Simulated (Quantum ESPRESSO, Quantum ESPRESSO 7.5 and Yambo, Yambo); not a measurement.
# Quasiparticle gap of Diamond (Fd-3m, 2 atoms a cell) in Yambo

Aim: the G0W0 gap of Diamond (Fd-3m, 2 atoms a cell) on PBE, step by step.

Calculated with Quantum ESPRESSO 7.5 and Yambo 5.3.0; PBE and many-body steps on it, plane waves.

**What was measured.**

- Gap 5.5 eV: band gap, experimental literature value; bulk crystal (quoted in “Fermi level pinning by defects can explain the large reported carbon 1s binding energy variations in diamond”, 2019, arxiv:1902.02958).

- Gap 5.47 eV: experimental band gap used as input; bulk crystal (quoted in “Enhanced Electron Emission Performance and Air‐Surface Stability in ScO‐Terminated Diamond for Thermionic Energy Converters”, 2024, pmc:11600692).

Most raw output is cut from this account.

### 1. Starting point

Symmetry: Fd-3m, No. 227, cubic system. The conventional cell has a = 3.567 Å, b = 3.567 Å, c = 3.567 Å, α = 90.00°, β = 90.00°, γ = 90.00°. Nearest to C lie 4 C at 1.54 Å.

The cell and positions come from the Crystallography Open Database and are kept as given unless a step says otherwise.

### 2. Ground state

This step: Quantum ESPRESSO 7.5; DFT, PBE, plane waves, norm-conserving pseudopotentials.

The ground-state density comes first.

The input, pw.in:

```
&control
  calculation = 'scf'
  prefix = 'x'
  outdir = 'o'
  pseudo_dir = 'pseudo'
/
&system
  ibrav = 0
  nat = 2
  ntyp = 1
  ecutwfc = 74.0
  nbnd = 9
  force_symmorphic = .true.
/
&electrons
  conv_thr = 1e-10
  electron_maxstep = 80
  mixing_beta = 0.5
/
ATOMIC_SPECIES
  C 12.011 C.upf
CELL_PARAMETERS angstrom
  -0.0000000000 1.7833700000 1.7833700000
  1.7833700000 -0.0000000000 1.7833700000
  1.7833700000 1.7833700000 0.0000000000
ATOMIC_POSITIONS crystal
  C 0.0000000000 0.0000000000 0.0000000000
  C 0.2500000000 0.2500000000 0.2500000000
K_POINTS automatic
  10 10 10 0 0 0
```

The run is started by

```console
$ OMP_NUM_THREADS=1 mpirun -n 8 pw.x -nk 8 -in pw.in > pw.out
```

Run time: 3.1 s. Hardware: 8 MPI ranks of Arm Neoverse V1, shared host; peak memory 0.3 GiB.

This step gave:

```yaml
total_energy: -327.5613 eV
gap: 4.229 eV
k_of_the_valence_top: 0, 0, 0
k_of_the_conduction_bottom: 0, 0.4, 0.4
least_direct_gap: 5.626 eV
```

The gap is indirect, with the least direct gap 1.40 eV higher.

### 3. Bands along the symmetry lines

The cheap functional maps the bands first; the places of the edges decide which points the dearer methods must see.

The input, pw.in:

```
&control
  calculation = 'bands'
  prefix = 'x'
  outdir = 'o'
  pseudo_dir = 'pseudo'
/
&system
  ibrav = 0
  nat = 2
  ntyp = 1
  ecutwfc = 74.0
  nbnd = 10
  force_symmorphic = .true.
/
&electrons
  conv_thr = 1e-9
  electron_maxstep = 80
  diago_full_acc = .true.
  diago_thr_init = 5e-6
/
ATOMIC_SPECIES
  C 12.011 C.upf
CELL_PARAMETERS angstrom
  -0.0000000000 1.7833700000 1.7833700000
  1.7833700000 -0.0000000000 1.7833700000
  1.7833700000 1.7833700000 0.0000000000
ATOMIC_POSITIONS crystal
  C 0.0000000000 0.0000000000 0.0000000000
  C 0.2500000000 0.2500000000 0.2500000000
K_POINTS crystal
  50
  0.00000000 0.00000000 0.00000000 1
  0.06250000 0.00000000 0.06250000 1
  0.12500000 0.00000000 0.12500000 1
  0.18750000 0.00000000 0.18750000 1
  0.25000000 0.00000000 0.25000000 1
  0.31250000 0.00000000 0.31250000 1
  0.37500000 0.00000000 0.37500000 1
  0.43750000 0.00000000 0.43750000 1
  0.50000000 0.00000000 0.50000000 1
  0.51562500 0.03125000 0.51562500 1
  0.53125000 0.06250000 0.53125000 1
  0.54687500 0.09375000 0.54687500 1
  0.56250000 0.12500000 0.56250000 1
  0.57812500 0.15625000 0.57812500 1
  0.59375000 0.18750000 0.59375000 1
  0.60937500 0.21875000 0.60937500 1
  0.62500000 0.25000000 0.62500000 1
  0.37500000 0.37500000 0.75000000 1
  0.32812500 0.32812500 0.65625000 1
  0.28125000 0.28125000 0.56250000 1
  0.23437500 0.23437500 0.46875000 1
  0.18750000 0.18750000 0.37500000 1
  0.14062500 0.14062500 0.28125000 1
  0.09375000 0.09375000 0.18750000 1
  0.04687500 0.04687500 0.09375000 1
  0.00000000 0.00000000 0.00000000 1
  0.06250000 0.06250000 0.06250000 1
  0.12500000 0.12500000 0.12500000 1
  0.18750000 0.18750000 0.18750000 1
  0.25000000 0.25000000 0.25000000 1
  0.31250000 0.31250000 0.31250000 1
  0.37500000 0.37500000 0.37500000 1
  0.43750000 0.43750000 0.43750000 1
  0.50000000 0.50000000 0.50000000 1
  0.50000000 0.46875000 0.53125000 1
  0.50000000 0.43750000 0.56250000 1
  0.50000000 0.40625000 0.59375000 1
  0.50000000 0.37500000 0.62500000 1
  0.50000000 0.34375000 0.65625000 1
  0.50000000 0.31250000 0.68750000 1
  0.50000000 0.28125000 0.71875000 1
  0.50000000 0.25000000 0.75000000 1
  0.50000000 0.21875000 0.71875000 1
  0.50000000 0.18750000 0.68750000 1
  0.50000000 0.15625000 0.65625000 1
  0.50000000 0.12500000 0.62500000 1
  0.50000000 0.09375000 0.59375000 1
  0.50000000 0.06250000 0.56250000 1
  0.50000000 0.03125000 0.53125000 1
  0.50000000 0.00000000 0.50000000 1
```

Run time: 1.2 s. Hardware: 8 MPI ranks; peak memory 0.05 GiB; 7.7 s of CPU time.

Numbers from this step:

| Quantity | Value |
| --- | --- |
| gap | 4.190 eV |
| k of the valence top | 0, 0, 0 |
| k of the conduction bottom | 0.375, 0, 0.375 |
| least direct gap | 5.626 eV |

The gap is 4.190 eV, −0.039 eV from the run before at this level.

Electronic bands along the path, in eV, zero at the top of the highest filled band; v1 is the highest filled band, c1 the lowest empty one:

| point | v4 | v3 | v2 | v1 | c1 | c2 | c3 | c4 |
| --- | --- | --- | --- | --- | --- | --- | --- | --- |
| Γ | -21.49 | 0.00 | 0.00 | 0.00 | 5.63 | 5.63 | 5.63 | 13.33 |
| halfway | -19.21 | -4.52 | -4.13 | -4.13 | 4.49 | 10.32 | 11.62 | 11.62 |
| X | -12.78 | -12.78 | -6.32 | -6.32 | 4.83 | 4.83 | 16.82 | 16.82 |
| halfway | -12.69 | -12.52 | -7.58 | -6.08 | 5.06 | 6.73 | 16.13 | 16.47 |
| U | -12.99 | -11.74 | -9.33 | -5.38 | 5.74 | 10.80 | 14.39 | 15.64 |
| jump to K | -12.99 | -11.74 | -9.33 | -5.38 | 5.74 | 10.80 | 14.39 | 15.64 |
| halfway | -18.93 | -6.52 | -5.57 | -1.75 | 8.19 | 8.69 | 10.10 | 13.68 |
| Γ | -21.49 | 0.00 | 0.00 | 0.00 | 5.63 | 5.63 | 5.63 | 13.33 |
| halfway | -19.77 | -6.60 | -1.75 | -1.75 | 7.83 | 7.83 | 8.19 | 14.64 |
| L | -15.71 | -13.39 | -2.81 | -2.81 | 8.52 | 8.52 | 8.89 | 15.71 |
| halfway | -14.70 | -12.38 | -6.32 | -4.70 | 8.36 | 9.50 | 13.08 | 14.89 |
| W | -11.99 | -11.99 | -8.33 | -8.33 | 10.68 | 10.68 | 12.35 | 12.35 |
| halfway | -12.44 | -12.44 | -7.33 | -7.33 | 6.93 | 6.93 | 15.58 | 15.58 |
| X | -12.78 | -12.78 | -6.32 | -6.32 | 4.83 | 4.83 | 16.82 | 16.82 |

### 4. Empty states on the mesh, 6×6×6 mesh, 29 bands

The sums over transitions need many empty states on a uniform mesh; this step solves for them.

The input, pw.in:

```
&control
  calculation = 'nscf'
  prefix = 'x'
  outdir = 'o'
  pseudo_dir = 'pseudo'
/
&system
  ibrav = 0
  nat = 2
  ntyp = 1
  ecutwfc = 74.0
  nbnd = 29
  force_symmorphic = .true.
/
&electrons
  conv_thr = 1e-9
  electron_maxstep = 80
  diago_full_acc = .true.
  diago_thr_init = 5e-6
/
ATOMIC_SPECIES
  C 12.011 C.upf
CELL_PARAMETERS angstrom
  -0.0000000000 1.7833700000 1.7833700000
  1.7833700000 -0.0000000000 1.7833700000
  1.7833700000 1.7833700000 0.0000000000
ATOMIC_POSITIONS crystal
  C 0.0000000000 0.0000000000 0.0000000000
  C 0.2500000000 0.2500000000 0.2500000000
K_POINTS automatic
  6 6 6 0 0 0
```

The run is started by

```console
$ OMP_NUM_THREADS=1 mpirun -n 8 pw.x -nk 4 -in pw.in > pw.out
```

The job ended after 2.8 s (8 MPI ranks; peak memory 0.24 GiB; 12 s of CPU time).

This step gave:

- gap: 4.207 eV
- k of the valence top: 0, 0, 0
- k of the conduction bottom: 0, 0.3333, 0.3333
- least direct gap: 5.626 eV
- k points computed: 16
- lowest point of the top converged band, above the valence top: 77.6833 eV

On this mesh the gap is 4.207 eV.

### 5. Conversion and set-up

This step: Yambo 5.3.0; conversion and set-up on PBE, plane waves, norm-conserving pseudopotentials.

The states are converted to the many-body program's format and the q mesh is built.

The run is started by

```console
$ (cd o/x.save; p2y > p2y.log; mv SAVE ../..); yambo > setup.log
```

### 6. Screening and self-energy, 6×6×6 mesh, 29 bands, screening to 163.3 eV

Now the one-shot GW correction: screening in the RPA, then the self-energy of the levels asked for.

This step: G0W0 on PBE, plane waves, norm-conserving pseudopotentials.

The input, gw1.in:

```
HF_and_locXC
gw0
dyson
ppa
em1d
rim_cut
RandQpts= 1000000
RandGvec= 1 RL
EXXRLvcs= 74 Ry
VXCRLvcs= 296 Ry
Chimod= "HARTREE"
% BndsRnXp
 1 | 29 |
%
NGsBlkXp= 12 Ry
% LongDrXp
 1 | 1 | 1 |
%
% GbndRnge
 1 | 29 |
%
DysSolver= "n"
ExtendOut
PPAPntXp= 27.21138 eV
% QPkrange
 1 | 1 | 3 | 6 |
 10 | 10 | 3 | 6 |
%
```

The run is started by

```console
$ OMP_NUM_THREADS=1 mpirun -n 8 yambo -F gw1.in -J gw1 -C gw1 > gw1.log
```

This step gave:

```
G0W0 gap on the points computed              : 5.457 eV
starting gap on the mesh                     : 4.207 eV
k of the valence top                         : 0, 0, 0
k of the conduction bottom                   : 0, 0.3333, 0.3333
least direct G0W0 gap on the computed points : 7.369 eV
Z at the valence top                         : 0.8329
Z at the conduction bottom                   : 0.8419
```

The gap on the mesh goes from 4.21 eV to 5.46 eV, a correction of +1.25 eV. The start differs from the 4.23 eV found before because the two sample other k points.

Limits: finite bands, cutoff and mesh; coarse k mesh. v1 is the top filled band, c1 the lowest empty one. The levels before and after the correction (eV, zero at the valence-band top of each column):

|  | conduction bottom | valence top |
| --- | --- | --- |
| Kohn-Sham | 4.21 | 0.00 |
| G0W0 | 5.46 | 0.00 |

|  | level | energy (eV) |
| --- | --- | --- |
| Kohn-Sham | Γ v2-v1 | 0.000 |
| Kohn-Sham | Γ c1-c2 | 5.626 |
| Kohn-Sham | (0 0.333 0.333) v2-v1 | -5.324 |
| Kohn-Sham | (0 0.333 0.333) c1 | 4.207 |
| Kohn-Sham | (0 0.333 0.333) c2 | 7.817 |
| G0W0 | Γ v2-v1 | 0.000 |
| G0W0 | Γ c1-c2 | 7.369 |
| G0W0 | (0 0.333 0.333) v2-v1 | -5.731 |
| G0W0 | (0 0.333 0.333) c1 | 5.457 |
| G0W0 | (0 0.333 0.333) c2 | 9.033 |

### 7. Where the time went

Times are wall times on the hardware named with each run, good to a factor of about two.

| step | time | memory (GiB) |
| --- | --- | --- |
| ground state | 3.1 s | 0.3 |
| bands along the symmetry lines | 1.2 s | 0.05 |
| empty states on the mesh | 2.8 s | 0.24 |

### 8. Outcome

| Item | Value |
| --- | --- |
| PBE gap | 4.19 eV, indirect |
| G0W0 gap on the mesh | 5.46 eV |
| GW settings | 6×6×6 mesh, 29 bands, screening to 163.3 eV, Godby-Needs plasmon pole |
| known limits | not at the basis limit; coarse k mesh |

**Reading.** G0W0 moves the gap on the mesh from 4.21 eV to 5.46 eV (+1.25 eV), with Z of 0.83 and 0.84 at the edges. Only 2 of the mesh's irreducible points were corrected, so a valley elsewhere could overtake. The dearest step here is «screening and self-energy». Against experiment, by G0W0@PBE: the gap of 5.44 eV lies −0.06 eV from the measured 5.5 eV (kind not stated, quoted 2019); the gap of 5.44 eV lies −0.03 eV from the measured 5.47 eV (kind not stated, quoted 2024). The calculation has static nuclei and no excitons; a measured gap holds zero-point and thermal motion, which mostly lowers it. Bands and cutoff are finite, so the gap is not at the basis limit. The miss can reach some tenths of an eV and take either sign; the mesh is an error of its own. In the G0W0 run levels were corrected at 2 k points alone, so a gap called «on the mesh» is the least over those, and an edge elsewhere would be missed. The 6×6×6 mesh is coarse for this cell, which bears on the long-range parts of exchange and screening.

[Paths, hosts, dates, memory and timing lines, banners, echoed tables and standing remarks are left out of the program output.]

[Logs are printed without paths, hosts, clocks, repeated set-up lines and the standing remarks that a program may print on its own settings, such as how far it seeks lower states.]

[Runs of the session that timed out or met a known fault of the program may be left out.]

[Hosts, paths, dates, database ids (printed as entryN), source tags and the programs' standing remarks are cut or masked in the printed files.]
